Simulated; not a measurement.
# CaH2O2 (model structure): what the settings do to the optical spectrum

Settings are changed, step by step, from a base run on CaH2O2 (model structure). The structure is a model built here, which may or may not match a known phase.

Calculated with an electronic-structure code; DFT, PBE, plane-wave PAW, default files, scalar-relativistic, independent-particle optical response without local fields.

## Step 1: The starting structure

The cell holds 5 atoms: 1 Ca, 2 O and 2 H. Its edges and angles: a = 3.480 Å, b = 3.480 Å, c = 32.489 Å, α = 90.0°, β = 90.0°, γ = 59.8°. All Mg replaced by Ca in a single layer of MgH2O2. Vacuum lies along c. The height across the vacuum is the one that the program set for its solve, not the one typed.

## Step 2: Relaxation

The structure was built or cut out here, so it is relaxed before any spectrum is computed.

This step: DFT, PBE, plane-wave PAW, default files, scalar-relativistic, relaxation.

input.yaml reads:

```yaml
crystal:
  lattice:
    - [3.47987877, 0.0, 0.0]
    - [1.75146836, 3.00697768, 0.0]
    - [0.0, 0.0, 19.97103023]
  atoms:
    - { symbol: Ca, position: [0.32734111, 0.33081311, 0.5] }
    - { symbol: O, position: [0.0, 0.0, 0.55747836] }
    - { symbol: O, position: [0.65815421, 0.65815421, 0.44252164] }
    - { symbol: H, position: [0.91421383, 0.07616783, 0.60876819] }
    - { symbol: H, position: [0.58198638, 0.74394038, 0.39123181] }
  periodic: [true, true, false]
kpoints:
  mp_grid: { grid: [9, 9, 1] }
scf:
  occupations: { method: fermi_dirac, width: 0.05 }
hamiltonian:
  xc: pbe
  pseudopotentials: { kind: paw }
output:
  forces: true
  stress: true
relax:
  f_tol: 0.02
  max_steps: 50
  cell: {}
```

On the command line:

```sh
$ dft run input.yaml --threads 4 --pin off --max-ram 8192MiB --backend cpu --events-out ev --progress --plain --runs-dir out
```

Numbers of over 12 decimals in the logs are rounded to 6 here.

What it wrote:

```text
[...]
cell:  # Å, volume = 370.8390 Å³
    - [3.630619, -0.00664563, 0]
    - [1.821595, 3.140578, 0]
    - [0, 0, 32.488851]
  atoms:
    - { symbol: Ca, position: [0.296337, 0.361817, 0.307352] }
    - { symbol: O, position: [-0.036977, 0.028507, 0.342229] }
    - { symbol: O, position: [0.629648, 0.695131, 0.272475] }
    - { symbol: H, position: [0.963020, 0.028486, 0.371985] }
    - { symbol: H, position: [0.629668, 0.695134, 0.242719] }
[key lines of the parts left out:]
SCF converged after 6 iterations
Free energy (F): -2987.861198 eV
Fermi energy:    -3.025549 eV
P = ½ c Tr σ = 0.0058 N/m
```

The job ended after 19 s (4 threads of Intel Xeon 6975P-C (Granite Rapids), shared host; peak memory 0.69 GiB; 71 s of CPU time).

With the open boundary the program solves in a cell lengthened to 32.5 Å along the normal; volumes below are of that cell.

The steps of the relaxation:

| step | energy less that of the first step (eV) | largest force component (eV/Å) | volume (Å³) |
| --- | --- | --- | --- |
| 1 | 0.0000 | 3.6431 | 339.96 |
| 2 | -0.4081 | 1.4729 | 356.93 |
| 3 | -0.4415 | 0.7836 | 369.60 |
| 4 | -0.4601 | 0.4654 | 370.05 |
| 5 | -0.2436 | 2.6289 | 369.47 |
| 6 | -0.4721 | 0.0253 | 366.66 |
| 7 | -0.4725 | 0.0007 | 366.18 |
| 8* | -0.4971 | 0.0038 | 366.18 |
| 9 | -0.4965 | 0.0047 | 369.88 |
| 10 | -0.4960 | 0.0015 | 370.84 |
| 11* | -0.4988 | 0.0022 | 370.84 |

Relaxation steps marked * repeat the geometry before them on a plane-wave basis chosen anew for their cell, so energy and pressure can jump there. Relaxation step 5 was tried and not accepted.

Forces are held to the 2 operations that the run works with; a distortion that breaks them can't arise in this run.

| cell as run | before | after | change |
| --- | --- | --- | --- |
| a (Å) | 3.480 | 3.631 | +4.3 % |
| b (Å) | 3.480 | 3.631 | +4.3 % |
| γ (°) | 59.78 | 59.99 | +0.4 % |

The atoms that moved most (Å, along periodic axes as changes of fractional coordinates times the final cell, across vacuum about the mean position):

| atom | dx | dy | dz | length |
| --- | --- | --- | --- | --- |
| H4 | 0.090 | -0.150 | -0.072 | 0.190 |
| H5 | 0.084 | -0.154 | 0.072 | 0.190 |
| O3 | -0.036 | 0.116 | 0.015 | 0.123 |
| O2 | -0.082 | 0.090 | -0.015 | 0.123 |
| Ca1 | -0.056 | 0.098 | 0.000 | 0.113 |

Final coordinates:

```xyz
5
Lattice="3.6306 -0.0066 0.0000 1.8216 3.1406 0.0000 0.0000 0.0000 32.4889" Properties=species:S:1:pos:R:3
Ca    1.7350    1.1343    9.9855
O    -0.0823    0.0898   11.1186
O     3.5523    2.1789    8.8524
H     3.5482    0.0831   12.0854
H     3.5523    2.1789    7.8857
```

The relaxation ends with a largest force component of 0.0022 eV/Å.

## Step 3: Spectrum

The spectrum is a sum over vertical transitions between filled and empty bands at the fixed density, so many empty bands are needed.

This step: DFT, PBE, plane-wave PAW, default files, scalar-relativistic, independent-particle optical response without local fields.

input.yaml reads:

```yaml
crystal:
  lattice:
    - [3.6306187688, -0.0066456297, 0.0]
    - [1.8215952507, 3.1405775824, 0.0]
    - [0.0, 0.0, 19.2]
  atoms:
    - { symbol: Ca, position: [0.2963369634, 0.3618172486, 0.5] }
    - { symbol: O, position: [-0.0369769352, 0.0285065926, 0.559017004] }
    - { symbol: O, position: [0.6296476194, 0.6951311472, 0.440982996] }
    - { symbol: H, position: [0.9630198058, 0.0284861354, 0.6093674806] }
    - { symbol: H, position: [0.6296680766, 0.6951344062, 0.3906325194] }
kpoints:
  mp_grid: { grid: [8, 8, 1] }
scf:
  occupations: { method: fixed }
hamiltonian:
  xc: pbe
  pseudopotentials: { kind: paw }
output:
  optics:
    e_range: [0, 20]
    de: 0.05
    sigma: 0.15
    nscf_kmesh: { grid: [12, 12, 1] }
    bands: { spectra_wanted_up_to: 20 }
```

What it wrote:

```text
[...]
Crystal: 5 atoms, lattice volume = 219.155 Å³
Basis set: ecut = 420 eV, 4205 PW (Γ)
Bands: 17, of which v1, the nominal top of the filled ones, is band 12 counted from 1 (11 counted from 0)
[...]
k-points: 21 of 64
[...]
SCF 1 converged in 9 iterations: F = -2987.861481 eV  dr2 = 2.63e-12
[...]
SCF converged after 9 iterations
Free energy (F): -2987.861481 eV
[...]
Fermi energy:    -3.022806 eV
[...]
(head of the table of spectra)
# eps_inf(xx yy zz) = 1.447799 1.447780 1.430246
# eps_inf_bands = all
# eps_inf_summed_bands(xx yy zz) = 1.430310 1.430291 1.416113
# eps_inf_completed(xx yy zz) = 1.447799 1.447780 1.430246
# k_sum = mesh_cells
# eps2_relative_error = 0.0007
# eps_inf_relative_error = 0.0052
# f_sum_n_eff(xx yy zz) = 14.107320 14.106970 15.465559 of n_electrons = 24.000000
# f_sum_n_eff_momentum_only(xx yy zz) = 13.436361 13.436967 14.808395
# n_bands = 79
# n_bands_set_by = photon_energy
# valid_up_to_ev = 24.875659
# evaluated_top_ev = 68.250000
# all_electron_strengths = true
# band_completion = completed
# lanczos_steps = 6
# wanted_up_to_ev = 20.000000
# change_inside_cells = 0.0004 (estimated)
```

The job ended after 15 s (4 threads; peak memory 1.3 GiB).

This step gave:

```
static polarisability along x                         : 0.6842 Å
onset (0.5 % absorbance, or the direct gap if higher) : 3.728 eV
strongest absorbance peak                             : 10.30 eV
peak absorbance                                       : 9.710 %
least direct gap on the mesh                          : 3.715 eV
bands summed                                          : 79
spectra valid up to                                   : 24.88 eV
program's estimate of the k-sum error in Im epsilon   : 0.07 %
electrons in the f-sum                                : 14.11
```

Absorbance of the free sheet, E ∥ x or y against photon energy; read off at these points:

photon energy (eV), absorbance of the free sheet, E ∥ x or y (%) and a bar:
```
     3.00       0.00 
     3.50       0.02 
     4.00       0.82 ###
     4.50       0.61 ##
     5.00       0.71 ##
     5.50       0.97 ###
     6.00       0.86 ###
     6.50       1.20 ####
     7.00       3.00 #########
     7.50       4.59 ##############
     8.00       5.18 ################
     8.50       3.76 ############
     9.00       3.41 ###########
     9.50       5.15 ################
    10.00       6.80 #####################
    10.30       9.71 ##############################
    10.50       9.06 ############################
    11.00       5.08 ################
    11.50       3.80 ############
    11.85       4.82 ###############
    12.00       4.06 #############
    12.50       3.02 #########
    13.00       3.13 ##########
    13.25       4.10 #############
    13.50       3.56 ###########
    14.00       4.29 #############
    14.30       5.12 ################
    14.50       4.00 ############
    15.00       3.17 ##########
    15.50       2.90 #########
    16.00       2.98 #########
    16.50       2.58 ########
    17.00       2.64 ########
    17.50       3.25 ##########
    18.00       2.77 #########
    18.50       3.59 ###########
    19.00       3.67 ###########
    19.50       3.16 ##########
    20.00       3.15 ##########
```

The most distinct maxima of the absorbance of the free sheet, E ∥ x or y lie at 7.95, 10.30, 11.85 and 14.30 eV, the highest at 10.3 eV. 

## Step 4: Coarser mesh, 6×6×1

A change of the response mesh tests the sum over the zone.

input.yaml, as its differences from that of step 3:

```diff
@@ -23,3 +23,3 @@
     sigma: 0.15
-    nscf_kmesh: { grid: [12, 12, 1] }
+    nscf_kmesh: { grid: [6, 6, 1] }
     bands: { spectra_wanted_up_to: 20 }
```

What it wrote:

```text
[...]
Crystal: 5 atoms, lattice volume = 219.155 Å³
Basis set: ecut = 420 eV, 4205 PW (Γ)
Bands: 17, of which v1, the nominal top of the filled ones, is band 12 counted from 1 (11 counted from 0)
[...]
k-points: 21 of 64
[...]
SCF 1 converged in 9 iterations: F = -2987.861481 eV  dr2 = 2.63e-12
[...]
SCF converged after 9 iterations
Free energy (F): -2987.861481 eV
[...]
Fermi energy:    -3.022806 eV
[...]
(head of the table of spectra)
# eps_inf(xx yy zz) = 1.447818 1.447791 1.430157
# eps_inf_bands = all
# eps_inf_summed_bands(xx yy zz) = 1.430350 1.430322 1.416127
# eps_inf_completed(xx yy zz) = 1.447818 1.447791 1.430157
# k_sum = mesh_cells
# eps2_relative_error = 0.0008
# eps_inf_relative_error = 0.0058
# f_sum_n_eff(xx yy zz) = 14.117924 14.117290 15.471383 of n_electrons = 24.000000
# f_sum_n_eff_momentum_only(xx yy zz) = 13.446160 13.445608 14.817203
# n_bands = 79
# n_bands_set_by = photon_energy
# valid_up_to_ev = 24.875659
# evaluated_top_ev = 68.350000
# all_electron_strengths = true
# band_completion = completed
# lanczos_steps = 6
# wanted_up_to_ev = 20.000000
# change_inside_cells = 0.0007 (estimated)
```

It took 6.1 s on 4 threads; peak memory 0.93 GiB.

Read-outs, printed or worked out from the files:

```
program's estimate of the k-sum error in Im epsilon : 0.08 %
electrons in the f-sum                              : 14.12
```

The runs together. Table of absorbance of the free sheet by photon energy; read off at these points:

| photon energy (eV) | base run (%) | coarser mesh, 6×6×1 (%) |
| --- | --- | --- |
| 3.00 | 0 | 0 |
| 3.50 | 0.0190 | 0.0190 |
| 4.00 | 0.816 | 0.815 |
| 4.50 | 0.608 | 0.608 |
| 5.00 | 0.708 | 0.708 |
| 5.50 | 0.974 | 0.974 |
| 6.00 | 0.857 | 0.857 |
| 6.50 | 1.20 | 1.20 |
| 7.00 | 3.00 | 3.00 |
| 7.50 | 4.59 | 4.59 |
| 8.00 | 5.18 | 5.18 |
| 8.50 | 3.76 | 3.76 |
| 9.00 | 3.41 | 3.41 |
| 9.50 | 5.15 | 5.15 |
| 10.00 | 6.80 | 6.80 |
| 10.30 | 9.71 | 9.71 |
| 10.50 | 9.06 | 9.06 |
| 11.00 | 5.08 | 5.08 |
| 11.50 | 3.80 | 3.80 |
| 11.85 | 4.82 | 4.82 |
| 12.00 | 4.06 | 4.06 |
| 12.50 | 3.02 | 3.02 |
| 13.00 | 3.13 | 3.13 |
| 13.25 | 4.10 | 4.10 |
| 13.50 | 3.56 | 3.56 |
| 14.00 | 4.29 | 4.29 |
| 14.30 | 5.12 | 5.13 |
| 14.50 | 4.00 | 4.00 |
| 15.00 | 3.17 | 3.17 |
| 15.50 | 2.90 | 2.91 |
| 16.00 | 2.98 | 2.98 |
| 16.50 | 2.58 | 2.58 |
| 17.00 | 2.64 | 2.64 |
| 17.50 | 3.25 | 3.25 |
| 18.00 | 2.77 | 2.77 |
| 18.50 | 3.59 | 3.59 |
| 19.00 | 3.67 | 3.67 |
| 19.50 | 3.16 | 3.16 |
| 20.00 | 3.15 | 3.15 |

The static polarisability stays at 0.684 Å, the least direct gap stays at 3.72 eV, the onset stays at 3.73 eV and the strongest peak stays at 10.3 eV, in 42 % of the base run's time.

## Step 5: Scissors of 0.8 eV

The gap is opened by hand; the transitions move up and the static response falls.

input.yaml, as its differences from that of step 4:

```diff
@@ -23,3 +23,4 @@
     sigma: 0.15
-    nscf_kmesh: { grid: [6, 6, 1] }
+    scissors: 0.8
+    nscf_kmesh: { grid: [12, 12, 1] }
     bands: { spectra_wanted_up_to: 20 }
```

What it wrote:

```text
[...]
Crystal: 5 atoms, lattice volume = 219.155 Å³
Basis set: ecut = 420 eV, 4205 PW (Γ)
Bands: 17, of which v1, the nominal top of the filled ones, is band 12 counted from 1 (11 counted from 0)
[...]
k-points: 21 of 64
[...]
SCF 1 converged in 9 iterations: F = -2987.861481 eV  dr2 = 2.63e-12
[...]
SCF converged after 9 iterations
Free energy (F): -2987.861481 eV
[...]
Fermi energy:    -3.022806 eV
[...]
(head of the table of spectra)
# eps_inf(xx yy zz) = 1.414331 1.414309 1.403287
# eps_inf_bands = all
# eps_inf_summed_bands(xx yy zz) = 1.395505 1.395483 1.388255
# eps_inf_completed(xx yy zz) = 1.414331 1.414309 1.403287
# k_sum = mesh_cells
# eps2_relative_error = 0.0007
# eps_inf_relative_error = 0.0054
# f_sum_n_eff(xx yy zz) = 13.835473 13.834369 15.285139 of n_electrons = 24.000000
# f_sum_n_eff_momentum_only(xx yy zz) = 13.223337 13.222947 14.673229
# n_bands = 75
# n_bands_set_by = photon_energy
# valid_up_to_ev = 25.063197
# evaluated_top_ev = 67.800000
# all_electron_strengths = true
# band_completion = completed
# lanczos_steps = 6
# wanted_up_to_ev = 20.000000
# change_inside_cells = 0.0003 (estimated)
```

It took 13 s on 4 threads; peak memory 1.2 GiB; 48 s of CPU time.

Read-outs, printed or worked out from the files:

| Quantity | Value |
| --- | --- |
| static polarisability along x | 0.6331 Å |
| onset (0.5 % absorbance, or the direct gap if higher) | 4.515 eV |
| strongest absorbance peak | 11.10 eV |
| peak absorbance | 10.38 % |
| least direct gap on the mesh | 4.515 eV |
| bands summed | 75 |
| spectra valid up to | 25.06 eV |
| program's estimate of the k-sum error in Im epsilon | 0.07 % |
| electrons in the f-sum | 13.84 |

The runs together. Absorbance of the free sheet against photon energy; read off at these points:

| photon energy (eV) | base run (%) | scissors of 0.8 eV (%) |
| --- | --- | --- |
| 3.00 | 0 | 0 |
| 3.50 | 0.0190 | 0 |
| 4.00 | 0.816 | 0 |
| 4.50 | 0.608 | 0.495 |
| 5.00 | 0.708 | 0.856 |
| 5.50 | 0.974 | 0.645 |
| 6.00 | 0.857 | 1.17 |
| 6.50 | 1.20 | 1.05 |
| 7.00 | 3.00 | 0.945 |
| 7.50 | 4.59 | 1.83 |
| 8.00 | 5.18 | 5.32 |
| 8.50 | 3.76 | 5.02 |
| 8.75 | 3.05 | 5.73 |
| 9.00 | 3.41 | 5.11 |
| 9.50 | 5.15 | 3.43 |
| 10.00 | 6.80 | 4.46 |
| 10.30 | 9.71 | 5.56 |
| 10.50 | 9.06 | 5.41 |
| 11.00 | 5.08 | 10.0 |
| 11.10 | 4.09 | 10.4 |
| 11.50 | 3.80 | 9.43 |
| 11.85 | 4.82 | 4.81 |
| 12.00 | 4.06 | 3.95 |
| 12.50 | 3.02 | 4.66 |
| 13.00 | 3.13 | 3.12 |
| 13.25 | 4.10 | 3.22 |
| 13.50 | 3.56 | 2.89 |
| 14.00 | 4.29 | 4.31 |
| 14.30 | 5.12 | 3.77 |
| 14.50 | 4.00 | 3.44 |
| 15.00 | 3.17 | 5.29 |
| 15.50 | 2.90 | 3.50 |
| 16.00 | 2.98 | 3.15 |
| 16.50 | 2.58 | 3.28 |
| 17.00 | 2.64 | 2.82 |
| 17.50 | 3.25 | 2.83 |
| 18.00 | 2.77 | 2.82 |
| 18.50 | 3.59 | 3.44 |
| 19.00 | 3.67 | 3.11 |
| 19.50 | 3.16 | 3.79 |
| 20.00 | 3.15 | 3.57 |

The static polarisability goes from 0.684 to 0.633 Å, the least direct gap goes from 3.72 to 4.52 eV, the onset goes from 3.73 to 4.52 eV and the strongest peak goes from 10.3 to 11.1 eV, at about the same cost.

## Step 6: Runs side by side

Times are for 4 threads of Intel Xeon 6975P-C (Granite Rapids), shared host. The series side by side:

| no. | run | static polarisability along x (Å) | least direct gap on the mesh (eV) | onset (0.5 % absorbance, or the direct gap if higher) (eV) | strongest absorbance peak (eV) | time | memory (GiB) |
| --- | --- | --- | --- | --- | --- | --- | --- |
| 1 | spectrum | 0.6842 | 3.715 | 3.728 | 10.30 | 15 s | 1.3 |
| 2 | coarser mesh, 6×6×1 | 0.6842 | 3.715 | 3.728 | 10.30 | 6.1 s | 0.93 |
| 3 | scissors of 0.8 eV | 0.6331 | 4.515 | 4.515 | 11.10 | 13 s | 1.2 |

## Step 7: Summary of results

| Quantity | Value |
| --- | --- |
| static polarisability along x | 0.684 Å |
| onset (0.5 % absorbance, or the direct gap if higher) | 3.73 eV |
| strongest absorbance peak | 10.3 eV |
| peak absorbance | 9.71 % |

The static polarisability moves most in “scissors of 0.8 eV” (-7 %). It changes by under 1 % in “coarser mesh, 6×6×1”. In the base run the highest peak of the absorbance is 9.7 % of normally incident light, at 10.30 eV (E ∥ x, up to 20 eV). Across the runs of step 6 the static polarisability along x runs from 0.633 Å (scissors of 0.8 eV) to 0.684 Å (coarser mesh, 6×6×1), while the wall time spans a factor of 2.4. Excitons and phonon-assisted transitions are missing, and so are local fields; PBE gaps are as a rule too small, which pulls the onset down and the polarisability up. In the base run ε includes the program's bounded estimate of what the bands above those summed add. In the base run the cell is 19.2 Å high, and the in-plane polarisability is (ε − 1) times that height over 4π; a run in another cell uses its own height.

[Logs are printed without paths, hosts, clocks, repeated set-up lines and the standing remarks that a program may print on its own settings, such as how far it seeks lower states.]

[Hosts, paths, dates, database ids (printed as entryN), source tags and the programs' standing remarks are cut or masked in the printed files.]
